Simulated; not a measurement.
# LiF (Fm-3m): F_i (8-fold void), q = −1

Aim: the structure, spin and electronic states of F_i (8-fold void) in LiF (Fm-3m) with charge −1. The model is a cell of 54 host atoms with 1 F put in.

Main program and level: unnamed code; plane-wave PAW DFT, PBEsol and r2SCAN; relaxation and single points of a defect supercell at fixed charge in a uniform background.

## (1) The starting structure

The cell holds 55 atoms: 27 Li and 28 F. Its edges and angles: a = 8.499 Å, b = 8.499 Å, c = 8.499 Å, α = 60.0°, β = 60.0°, γ = 60.0°. It derives from LiF (space group Fm-3m). Nearest the centre at fractional (0.083, 0.750, 0.750): F55 at 0.00 Å, Li17 at 1.73 Å, F54 at 1.73 Å, F16 at 1.73 Å, F12 at 1.73 Å, Li5 at 1.73 Å, Li13 at 1.73 Å, Li35 at 1.73 Å. The cell carries charge −1.

Coordinates:

```xyz
55
Lattice="0.0000 6.0099 6.0099 6.0099 0.0000 6.0099 6.0099 6.0099 0.0000" Properties=species:S:1:pos:R:3 pbc="T T T"
Li    0.0000    0.0000    0.0000
F     2.0033    2.0033    2.0033
Li    2.0033    2.0033    0.0000
F     4.0066    4.0066    2.0033
Li    4.0066    4.0066    0.0000
F     6.0099    6.0099    2.0033
Li    2.0033    0.0000    2.0033
F     4.0066    2.0033    4.0066
Li    4.0066    2.0033    2.0033
F     6.0099    4.0066    4.0066
Li    6.0099    4.0066    2.0033
F     8.0132    6.0099    4.0066
Li    4.0066    0.0000    4.0066
F     6.0099    2.0033    6.0099
Li    6.0099    2.0033    4.0066
F     8.0132    4.0066    6.0099
Li    8.0132    4.0066    4.0066
F    10.0165    6.0099    6.0099
Li    0.0000    2.0033    2.0033
F     2.0033    4.0066    4.0066
Li    2.0033    4.0066    2.0033
F     4.0066    6.0099    4.0066
Li    4.0066    6.0099    2.0033
F     6.0099    8.0132    4.0066
Li    2.0033    2.0033    4.0066
F     4.0066    4.0066    6.0099
Li    4.0066    4.0066    4.0066
F     6.0099    6.0099    6.0099
Li    6.0099    6.0099    4.0066
F     8.0132    8.0132    6.0099
Li    4.0066    2.0033    6.0099
F     6.0099    4.0066    8.0132
Li    6.0099    4.0066    6.0099
F     8.0132    6.0099    8.0132
Li    8.0132    6.0099    6.0099
F    10.0165    8.0132    8.0132
Li    0.0000    4.0066    4.0066
F     2.0033    6.0099    6.0099
Li    2.0033    6.0099    4.0066
F     4.0066    8.0132    6.0099
Li    4.0066    8.0132    4.0066
F     6.0099   10.0165    6.0099
Li    2.0033    4.0066    6.0099
F     4.0066    6.0099    8.0132
Li    4.0066    6.0099    6.0099
F     6.0099    8.0132    8.0132
Li    6.0099    8.0132    6.0099
F     8.0132   10.0165    8.0132
Li    4.0066    4.0066    8.0132
F     6.0099    6.0099   10.0165
Li    6.0099    6.0099    8.0132
F     8.0132    8.0132   10.0165
Li    8.0132    8.0132    8.0132
F    10.0165   10.0165   10.0165
F     9.0148    5.0082    5.0082
```

Screening for the image-charge correction: ε∞ = 2.09, ε0 = 9.46, from a response run on this crystal (DFPT, PBEsol) at that run's own cell.

The cell's shortest repeat is 8.5 Å.

## (2) Relaxation, PBEsol

Each atom starts 0.05 Å or so off its site in a random direction: a symmetric start keeps its symmetry, and would miss off-centre moves and Jahn–Teller distortions. Forces are taken at one point at (¼, ¼, ¼). The cell holds 1 electron more than the neutral one, with a uniform background that keeps it neutral on the whole.

Contents of qm1.relax/input.yaml:

```yaml
crystal:
  lattice:
    - [0.0, 2.00329385, 2.00329385]
    - [2.00329385, 0.0, 2.00329385]
    - [2.00329385, 2.00329385, 0.0]
  atoms:
    - { symbol: Li, position: [0.0, 0.0, 0.0] }
    - { symbol: F, position: [0.5, 0.5, 0.5] }
  supercell: [3, 3, 3]
  defects: [{ interstitial: { symbol: F, position: [0.083333, 0.75, 0.75] } }]
total_charge: -1
basis:
  ecutwfc: 420
  xc_grid: 2
hamiltonian:
  xc: pbesol
  pseudopotentials: { kind: paw, paw: { folder: soft_1 }, xc_functional: pbe }
kpoints:
  mp_grid: { grid: [1, 1, 1], shift: [0.25, 0.25, 0.25] }
scf:
  occupations: { method: fixed }
  max_iter: 80
output:
  forces: true
  charged_corrections: { epsilon: 2.09, static_epsilon: 9.46 }
relax:
  f_tol: 0.02
  max_steps: 80
  random_displacement: { amplitude: 0.05, seed: 909 }
checkpoint:
  write: "../qm1.relax.run"
  compress: false
  write_wavefunctions: true
  write_every: 100000
```

Run with:

```bash
dft run input.yaml --threads 4 --pin off --max-ram 7536MiB --backend cpu --events-out ev --progress --plain --runs-dir out
```

Numbers of over 12 decimals in the logs are rounded to 6 here.

Output:

```text
[... repeated set-up lines and file paths are left out, and long positions are rounded to six places ...]
Engine: dft, x86_64-unknown-linux-gnu
Pseudopotentials: kind: paw
Pseudopotential: Li, paw, valence charge 3, recommended cutoff 420 eV (normal), soft_1/Li.paw
Pseudopotential: F, paw, valence charge 7, recommended cutoff 420 eV (normal), soft_1/F.paw
Functional definition: PBEsol
  exchange = pbesol_x
  correlation = pbesol_c
Crystal: 55 atoms, lattice volume = 434.138 Å³
Basis set: ecut = 420 eV, 8441 PW (Γ), exchange–correlation on 120×120×120 points (8 copies of the dense FFT grid, shifted against one another)
Bands: 194, of which v1, the nominal top of the filled ones, is band 139 counted from 1 (138 counted from 0)
Symmetry: 1 space group operations
k-points: 1
Non-local potential: Li, projectors of the file, l = 0: 3, l = 1: 2, l = 2: 1
Non-local potential: F, projectors of the file, l = 0: 2, l = 1: 2, l = 2: 1
PAW form: soft (Blöchl's): semilocal exchange-correlation on the pseudo side does not see the compensation charge
PAW frozen core: F, regenerated for the run's functional, and the local potential with it (the file was generated under x = pbe(κ = 0.804, μ = 0.219515), c = pbe(β = 0.066725))
PAW one-centre angular grid: Li, 110 points (default); XC on 64 Gauss nodes
PAW one-centre angular grid: F, 110 points (default); XC on 64 Gauss nodes
Initial density: superposition of atomic densities (chi_scale 0.1, normalization cell, long waves kept (reshape's long-wave potential 0.26 eV rms))
Initial wavefunctions: pseudopotential atomic-orbital guess
Functional: x = pbesol(κ = 0.804, μ = 0.123457), c = pbesol(β = 0.046)
SCF iter   1: F=—  HF=-27959.742870 eV  |F-HF|=—  |Δ(HF+E_count)|=         —  Δρ=6.84e-2  dr2=1.14e1  ethr=3.10e-3  ⟨swp⟩=5.0  Hψ=632  notcnv=0  defer=46
preconditioner: auto → Resta (q_TF=auto, 2.533 Å⁻¹)  ε∞=2.9  [insulator: Δε(μ)=3.995 eV  Ē_g=19.598 eV  n_scr=112 (ndim 8)  ℏωp=26.7 eV  f_vac=0.000  ε∞_Penn≈2.9]
SCF iter   2: F=—  HF=-27960.220879 eV  |F-HF|=—  |Δ(HF+E_count)|=   4.78e-1  Δρ=3.42e-2  dr2=2.66e0  ethr=3.10e-3  ⟨swp⟩=2.0  Hψ=296  notcnv=0  defer=46
SCF iter   3: F=—  HF=-27960.880832 eV  |F-HF|=—  |Δ(HF+E_count)|=   6.60e-1  Δρ=1.40e-2  dr2=5.53e-1  ethr=9.58e-4  ⟨swp⟩=3.0  Hψ=288  notcnv=0  defer=53
SCF iter   4: F=—  HF=-27960.970895 eV  |F-HF|=—  |Δ(HF+E_count)|=   9.01e-2  Δρ=1.73e-3  dr2=7.42e-3  ethr=1.99e-4  ⟨swp⟩=2.0  Hψ=234  notcnv=0  defer=53
SCF iter   5: F=—  HF=-27960.981746 eV  |F-HF|=—  |Δ(HF+E_count)|=   1.09e-2  Δρ=1.03e-3  dr2=2.55e-3  ethr=2.67e-6  ⟨swp⟩=2.0  Hψ=318  notcnv=0  defer=53
SCF iter   6: F=—  HF=-27960.981143 eV  |F-HF|=—  |Δ(HF+E_count)|=   6.04e-4  Δρ=1.61e-4  dr2=7.54e-5  ethr=9.18e-7  ⟨swp⟩=3.0  Hψ=237  notcnv=0  defer=53
SCF iter   7: F=-27960.981193 eV  HF=-27960.981192 eV  |F-HF|=1.14e-6  |Δ(HF+E_count)|=   4.95e-5  Δρ=3.71e-5  dr2=5.51e-6  ethr=3.60e-9  ⟨swp⟩=4.0  Hψ=485  notcnv=0
SCF 1 converged in 7 iterations: F = -27960.981193 eV  dr2 = 5.51e-6
  greatest PAW one-centre occupation: 1.000 electrons in one spin orbital (limit 2), on the Li atom at site 16 (counted from 0), in its partial waves of l = 0
relax step   1: F+E_penalty+E_count = -27960.98119323 eV  Δ(F+E_penalty+E_count) = +0.000e0 eV  max|allowed force component| = 7.989e0 eV/Å  Δτ_max = 0.0000 Å  (7 SCF iters, dr2 threshold 1.00e-5 eV, accepted)
[... the SCF cycles and remarks between the steps are left out from here to the last step ...]
relax step   2: F+E_penalty+E_count = -27966.44559767 eV  Δ(F+E_penalty+E_count) = -5.464e0 eV  max|allowed force component| = 3.359e0 eV/Å  Δτ_max = 0.1949 Å  (6 SCF iters, dr2 threshold 1.00e-4 eV, accepted)
relax step   3: F+E_penalty+E_count = -27968.87057657 eV  Δ(F+E_penalty+E_count) = -2.425e0 eV  max|allowed force component| = 8.645e-1 eV/Å  Δτ_max = 0.2000 Å  (6 SCF iters, dr2 threshold 1.00e-4 eV, accepted)
relax step   4: F+E_penalty+E_count = -27969.12083868 eV  Δ(F+E_penalty+E_count) = -2.503e-1 eV  max|allowed force component| = 3.531e-2 eV/Å  Δτ_max = 0.1061 Å  (5 SCF iters, dr2 threshold 4.95e-5 eV, accepted)
relax step   5: F+E_penalty+E_count = -27969.12085077 eV  Δ(F+E_penalty+E_count) = -1.209e-5 eV  max|allowed force component| = 3.529e-2 eV/Å  Δτ_max = 0.0000 Å  (5 SCF iters, accepted)
SCF iter   1: F=—  HF=-27969.121031 eV  |F-HF|=—  |Δ(HF+E_count)|=         —  Δρ=2.73e-4  dr2=1.06e-4  ethr=3.58e-7  ⟨swp⟩=4.0  Hψ=359  notcnv=0  defer=53
SCF iter   2: F=—  HF=-27969.121034 eV  |F-HF|=—  |Δ(HF+E_count)|=   2.94e-6  Δρ=1.32e-4  dr2=2.24e-5  ethr=3.81e-8  ⟨swp⟩=2.0  Hψ=291  notcnv=0  defer=47
SCF iter   3: F=—  HF=-27969.121386 eV  |F-HF|=—  |Δ(HF+E_count)|=   3.52e-4  Δρ=4.29e-5  dr2=4.46e-6  ethr=8.06e-9  ⟨swp⟩=2.0  Hψ=236  notcnv=0  defer=47
SCF iter   4: F=—  HF=-27969.121386 eV  |F-HF|=—  |Δ(HF+E_count)|=   9.03e-8  Δρ=7.81e-6  dr2=1.58e-7  ethr=1.60e-9  ⟨swp⟩=2.0  Hψ=236  notcnv=0  defer=47
SCF iter   5: F=-27969.121386 eV  HF=-27969.121386 eV  |F-HF|=2.90e-8  |Δ(HF+E_count)|=   3.09e-8  Δρ=4.37e-6  dr2=4.52e-8  ethr=3.60e-11  ⟨swp⟩=4.0  Hψ=475  notcnv=0
SCF 6 converged in 5 iterations: F = -27969.121386 eV  dr2 = 4.52e-8
relax step   6: F+E_penalty+E_count = -27969.12138572 eV  Δ(F+E_penalty+E_count) = -5.350e-4 eV  max|allowed force component| = 9.421e-3 eV/Å  Δτ_max = 0.0039 Å  (5 SCF iters, accepted)
NSCF: frozen V_eff on 1 k-points
the band table was solved once a step of the walk had ended and its energy, with any forces and stress, was formed, with the checks that follow a solve (924 applications of the Hamiltonian). They found nothing against the state; [...]
SCF converged after 5 iterations
Free energy (F): -27969.121386 eV
Harris-Foulkes:  -27969.121386 eV  (|F-HF|=2.90e-8)
Internal energy: -27969.121386 eV  (E = F + TS)
E sigma→0 (E₀):  -27969.121386 eV
Fermi energy:    2.928037 eV
--- Per-component energies (eV) ---
  E_band       = -3117.749342
  E_kinetic    = 6051.097278
  E_local      = -18018.779113  (includes V_loc(G=0)·N_el)
  E_nonlocal   = 1935.532355
  E_hartree    = 6257.741568
  E_xc         = -2405.905913
  E_vxc        = -3108.493549  (∫ρ·V_xc dr)
  E_paw        = -6168.137134  (= ΣΔE_a)
  E_vpaw       = -2492.622014  (= ΣTr[D̂ρ^β])
  E_aug_tail   = 0.027296  (compensation charges beyond the density's cutoff)
  E_ewald      = -15621.886118
  E_core_change = 1.188395  (= ΣΔE_core)
  E_smearing   = -0.000000  (= −TS)
  E_closure    = 0.000000  (closes the sum)
  E_deformation_potential = -15.990046  (in the stress; not in F)
  Σ components = -27969.121386   (vs F -27969.121386, Δ=0.00e0)
--- Forces (eV/Å), atoms counted from 1 ---
  atom   1  Li     0.00215783    -0.00095384     0.00120859
  atom   2  F     -0.00013111     0.00176628     0.00205369
  [... 2 atoms left out ...]
  atom   5  Li    -0.00115000     0.00442755     0.00056460
  [... 6 atoms left out ...]
  atom  12  F     -0.00307947    -0.00942144    -0.00118337
  atom  13  Li     0.00562487    -0.00545502     0.00174373
  [... 2 atoms left out ...]
  atom  16  F      0.00428750     0.00419605     0.00022690
  atom  17  Li    -0.00464447     0.00703628    -0.00120362
  atom  18  F      0.00235725    -0.00535093    -0.00442077
  [... 16 atoms left out ...]
  atom  35  Li    -0.00331896    -0.00370168     0.00236902
  [... 12 atoms left out ...]
  atom  48  F     -0.00052672    -0.00267493    -0.00150929
  [... 5 atoms left out ...]
  atom  54  F      0.00119954     0.00740129     0.00152356
  atom  55  F     -0.00518853     0.00317301    -0.00158255
  max |Σ_I F_I| component: 1.83e-5 eV/Å
--- Charged-cell corrections in eV (Makov–Payne, q = -1.000 e, ε = 9.460) ---
  F (periodic)     = -27969.121386  (uncorrected; the corrections below are reported, never added to it)
  E_corr1          = +0.290309  (monopole, q²α_M/2εL)
  F Makov-Payne    = -27968.831076  (F + E_corr1; no measured alignment; for a localised charge, not one spread in a band: unchecked)
  no potential alignment in this run, which stands beside a crystal: run the host's input off dft write-host-input, and read the two finished runs by dft place-levels (neither reads a slab, a wire or a sheet, whose cell leaves a vacuum)
--- Band table (eV) ---
  k-point 0: bands = ["-39.2952", "-39.2757", "-39.2735", "-39.2728", [... 186 left out ...] "19.0546", "19.2799", "19.2859", "19.5255"]
--- Relaxed structure (6 steps of the walk, 6 accepted, 0 SCFs on fresh bases) ---
  F+E_penalty+E_count = -27969.12138572 eV   max|allowed force component| = 9.421e-3 eV/Å
  atoms:
    - { symbol: Li, position: [0.003131, 0.001108, 0.001791] }
    - { symbol: F, position: [0.164075, 0.169262, 0.170113] }
    [... 2 atoms left out ...]
    - { symbol: Li, position: [-0.002201, 0.003999, 0.665854] }
    [... 6 atoms left out ...]
    - { symbol: F, position: [0.188789, 0.435378, 0.857480] }
    - { symbol: Li, position: [0.001330, 0.663580, 0.003333] }
    [... 2 atoms left out ...]
    - { symbol: F, position: [0.187794, 0.855500, 0.434828] }
    - { symbol: Li, position: [-0.002780, 0.669555, 0.665657] }
    - { symbol: F, position: [0.190179, 0.854956, 0.856268] }
    [... 16 atoms left out ...]
    - { symbol: Li, position: [0.334770, 0.666047, 0.668609] }
    [... 12 atoms left out ...]
    - { symbol: F, position: [0.832622, 0.499655, 0.834294] }
    [... 5 atoms left out ...]
    - { symbol: F, position: [0.766433, 0.856205, 0.854763] }
    - { symbol: F, position: [0.082229, 0.751863, 0.750997] }
```

It took 20 s on 4 threads of AMD EPYC 7R13 (Zen 3), shared host; peak memory 0.88 GiB.

Step by step:

| step | energy less that of the first step (eV) | largest force component (eV/Å) |
| --- | --- | --- |
| 1 | 0.0000 | 7.9887 |
| 2 | -5.4644 | 3.3595 |
| 3 | -7.8894 | 0.8645 |
| 4 | -8.1396 | 0.0353 |
| 5 | -8.1397 | 0.0353 |
| 6 | -8.1402 | 0.0094 |

The atoms that moved most (Å, from the sites as typed, ahead of the random displacement, the mean shift of all atoms taken out):

| atom | dx | dy | dz | length |
| --- | --- | --- | --- | --- |
| F18 | 0.261 | 0.275 | 0.270 | 0.465 |
| F54 | 0.259 | -0.277 | -0.266 | 0.464 |
| F16 | -0.266 | -0.269 | 0.258 | 0.458 |
| F12 | -0.251 | 0.274 | -0.257 | 0.452 |
| Li25 | -0.027 | 0.029 | -0.027 | 0.048 |
| Li41 | 0.027 | -0.028 | -0.027 | 0.047 |
| Li3 | -0.028 | -0.023 | 0.028 | 0.046 |
| Li31 | 0.025 | 0.024 | 0.027 | 0.044 |

The largest force component ends at 0.0094 eV/Å, within the tolerance of 0.02 eV/Å. The energy fell by 8.14 eV, counted from the randomly displaced start.

Neighbours of F55 at the end:

| atom | distance (Å) |
| --- | --- |
| Li5 | 1.750 |
| Li13 | 1.751 |
| Li35 | 1.753 |
| Li17 | 1.753 |
| F54 | 2.192 |
| F16 | 2.194 |
| F18 | 2.195 |
| F12 | 2.196 |

[end of part 1 of 2]

[Logs are printed without paths, hosts, clocks, repeated set-up lines and the standing remarks that a program may print on its own settings, such as how far it seeks lower states.]

[Hosts, paths, dates, database ids (printed as entryN), source tags and the programs' standing remarks are cut or masked in the printed files.]

[A defect's name tells the site on which it was built; relaxed atoms can leave that site.]

[For some hosts the program warned that the k-mesh of the response run may be too coarse for force constants and the static dielectric constant; such warnings are not shown here.]
